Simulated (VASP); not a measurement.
# SnSe₂: how much of the PBE0 gap opening is lost when HSE removes long-range exact exchange

## Why I want this number

For SnSe₂, a layered semiconductor with an indirect gap, PBE0 and HSE06 use the same quarter of exact exchange and still give clearly different gaps. Before I choose a range parameter ω for further work, I want to know whether the difference has the size that the missing long-range exchange should produce, and how it changes with ω.

## What the long-range part does to the edges

In generalised Kohn-Sham theory a share α of exact exchange enters the one-electron equation through

$$
\hat K\varphi(\mathbf r)=-\frac{e^2}{4\pi\varepsilon_0}\int \frac{\rho(\mathbf r,\mathbf r')}{|\mathbf r-\mathbf r'|}\,\varphi(\mathbf r')\,d^3r' ,
$$

where ρ is the density matrix for one spin, the projector on the filled states. If the orbitals barely change with α, first-order perturbation theory makes the gap linear in α.

HSE splits the interaction,

$$
\frac1r=\frac{\operatorname{erfc}(\omega r)}{r}+\frac{\operatorname{erf}(\omega r)}{r},
$$

and keeps exact exchange only for the first term. The second is handed to a semilocal functional. I neglect that replacement, because it shifts filled and empty edges nearly alike.

For ωr ≪ 1 the long-range term is the constant 2ω/√π. A constant interaction turns the exchange operator into a multiple of the projector: every filled level is lowered by the same amount and empty levels stay put. Dropping this term therefore costs the gap

$$
L^{\max}=\alpha\,\frac{e^2}{4\pi\varepsilon_0}\,\frac{2\omega}{\sqrt\pi}.
$$

For fixed orbitals, and with the semilocal replacement neglected, this is an upper limit. The function erf(ωr)/r is a sum of plane waves with positive weights that add up to 2ω/√π, its value at r = 0. Each wave only displaces the projector in momentum, so its expectation value stays between 0 and 1. No filled level can be lowered by more than the constant gives, and no empty level can be raised.

To allow for finite range, I average over a Gaussian exchange hole with standard deviation σ along each axis:

$$
\left\langle\frac{\operatorname{erf}(\omega r)}{r}\right\rangle=\frac{2\omega/\sqrt\pi}{\sqrt{1+2\omega^2\sigma^2}} .
$$

| quantity | symbol | value | unit | origin |
| --- | --- | --- | --- | --- |
| k-point mesh of the calculation | $\mathbf{k}$ | 4×4×3 | – | setting of the run |
| k-point mesh of the PBE run | $\mathbf{k}_0$ | 4×4×3 | – | setting of the run |
| band edges (indirect gap): valence top, conduction bottom (fractional k) | $\mathbf{k}_v, \mathbf{k}_c$ | (0.067, 0.067, 0), (0.5, 0, 0.333) | – | computed [1] |
| PBE gap | $E_g(0)$ | 0.7132 | eV | computed [1] |
| share of exact exchange in the global hybrid | $\alpha_g$ | 0.25 | – | setting of the run |
| gap of that global hybrid | $E_g(\alpha_g)$ | 2.118 | eV | computed [2] |
| share of short-range exact exchange in HSE | $\alpha$ | 0.25 | – | setting of the run |
| range parameter of HSE06 | $\omega_6$ | 0.2 | 1/Å | setting of the run |
| computed HSE06 gap, used from here on to size the hole | $E_g^{HSE06}$ | 1.462 | eV | computed [3] |
| range parameter of the run labelled HSE03 | $\omega_3$ | 0.3 | 1/Å | setting of the run |

[1] Computed: VASP 6.6.1, plane waves and PAW, Kohn-Sham DFT, PBE.

[2] Computed: VASP 6.6.1, plane waves and PAW, Kohn-Sham DFT, PBE0.

[3] Computed: VASP 6.6.1, plane waves and PAW, Kohn-Sham DFT, HSE06.

Constants: $e^2/4\pi\varepsilon_0$ = 14.4 eV Å; $a_B$ = 0.52918 Å.

## The largest possible loss

The slope of the gap with the share of exact exchange is

$$
\frac{dE_g}{d\alpha}=\frac{2.118-0.7132}{0.25}\ \text{eV}=5.619\ \text{eV},
$$

and at HSE's share the global hybrid has

$$
E_g^{\rm glob}=0.7132\ \text{eV}+0.25\times5.619\ \text{eV}=2.118\ \text{eV}.
$$

Since both shares are 0.25, this merely returns the PBE0 gap, and the assumed linearity has no influence on what follows.

For HSE06,

$$
L_6^{\max}=0.25\times14.4\ \text{eV Å}\times\frac{2\times0.2\ \text{Å}^{-1}}{\sqrt\pi}=0.8124\ \text{eV},
$$

$$
E_g^{06}=2.118\ \text{eV}-0.8124\ \text{eV}=1.306\ \text{eV}.
$$

## The range of the exchange

The computed HSE06 gap is 1.462 eV, above this floor as it should be. The share of the largest loss that occurs is

$$
q=\frac{2.118-1.462}{0.8124}=0.807 .
$$

Setting q equal to 1/√(1 + 2ω²σ²) gives

$$
\sigma=\frac{1}{0.2\ \text{Å}^{-1}}\sqrt{\frac{1/0.807^2-1}{2}}=2.6\ \text{Å},
$$

about five Bohr radii. That is of the order of a bond length, plausible for covalent valence states. I read it as an effective range, because a finite-range interaction also lowers the conduction edge somewhat, and σ absorbs that too.

## A prediction at larger ω

With σ fixed, I can predict the run labelled HSE03, which has ω = 0.3 Å⁻¹. The term 2ω²σ² grows by the square of the ratio of the two ω:

$$
\left(\frac{1}{0.807^2}-1\right)\times1.5^2=1.205,
$$

$$
L_3=\frac{0.25\times14.4\times2\times0.3}{\sqrt\pi\,\sqrt{1+1.205}}\ \text{eV}=0.8207\ \text{eV},
$$

$$
E_g^{03}=2.118\ \text{eV}-0.8207\ \text{eV}=1.297\ \text{eV}.
$$

| quantity | this estimate | held against | unit | estimate less reference |
| --- | --- | --- | --- | --- |
| HSE06 gap with the largest loss, against the HSE06 calculation | 1.306 | 1.462 (a) | eV | −0.156 (−10.7 %) |
| gap at the larger ω, against that calculation | 1.297 | 1.267 (b) | eV | +0.030 (+2.4 %) |

(a) Full calculation, as in [3].

(b) Full calculation: VASP 6.6.1, plane waves and PAW, Kohn-Sham DFT, HSE03.

## What the comparison tells me

Both references are fuller calculations with hybrid functionals. The constant alone puts the HSE06 gap 0.156 eV too low, the direction the upper limit demands. The finite range of the exchange is the argued cause, and σ was fitted to this very difference.

The HSE03 gap is the real test. It is missed by +0.030 eV. Measured against the change from HSE06 to HSE03, the miss looks larger: I predict a fall of about 0.17 eV, and the calculations give about 0.20 eV.

I can't assign so small a miss to the shape of the hole. Unscreened exchange converges slowly with the k mesh, and on a 4×4×3 mesh the treatment of the Coulomb singularity enters the PBE0 gap. Through q, a higher PBE0 gap raises L₃ by about twice its own change, so the predicted HSE03 gap falls by about as much as the PBE0 gap rises. A shift of 0.1 eV in the PBE0 gap would change σ by nearly half, so σ is only a rough length.

The model must fail at large ω. There HSE turns into PBE and the whole opening of 1.405 eV has to disappear, whereas the Gaussian formula levels off at

$$
\alpha\,\frac{e^2}{4\pi\varepsilon_0}\,\frac{\sqrt{2/\pi}}{\sigma}\approx1.1\ \text{eV}.
$$

Likely reasons are that a single isotropic Gaussian is too crude for exchange in a layered crystal at short distances, and that the neglected semilocal part no longer drops out.

So the answer to my question is this: the constant allows at most about 58 % of the PBE0 opening to be lost in HSE06, and the computed loss, 0.656 eV, is about 47 %. The difference between the two functionals has the size that missing long-range exchange should produce. Raising ω from 0.2 to 0.3 Å⁻¹ increases the loss by about another 0.2 eV, less than in proportion to ω, as the finite range of the exchange leads one to expect.

## Using it to choose ω

I would use the formula to pick a starting ω when a hybrid is to be matched to a measured gap, for instance before computing band offsets at a contact. Between the two HSE runs the gap falls by about 0.2 eV for each 0.1 Å⁻¹, so an error of 0.03 eV in the gap shifts the chosen ω by only about 0.015 Å⁻¹. Even 0.1 eV is bearable for a starting value, since one full run then corrects it.

The measured gap must first be corrected for spin-orbit coupling and zero-point motion, and for exciton binding if it is optical, because these runs contain none of them. For a detector threshold or a barrier height needed to within 0.1 eV, the estimate is not enough: the choice between PBE0 and HSE06 alone moves the gap by several times that.

Measured cost of this study's runs, whether or not they are used above (VASP, SCF and bands, SnSe2, 3 atoms, k-mesh 4×4×3, cutoff 400 eV), all on 4 MPI ranks of Intel Xeon 6975P-C (Granite Rapids), shared host:

| level | wall time |
| --- | --- |
| PBE | 18 s |
| HSE06 | 3.5 min |
| HSE03 | 3.6 min |
| – | 3.4 min |
| PBE0 | 3.6 min |

[Starting structures of one or more of these runs were taken from the Crystallography Open Database.]
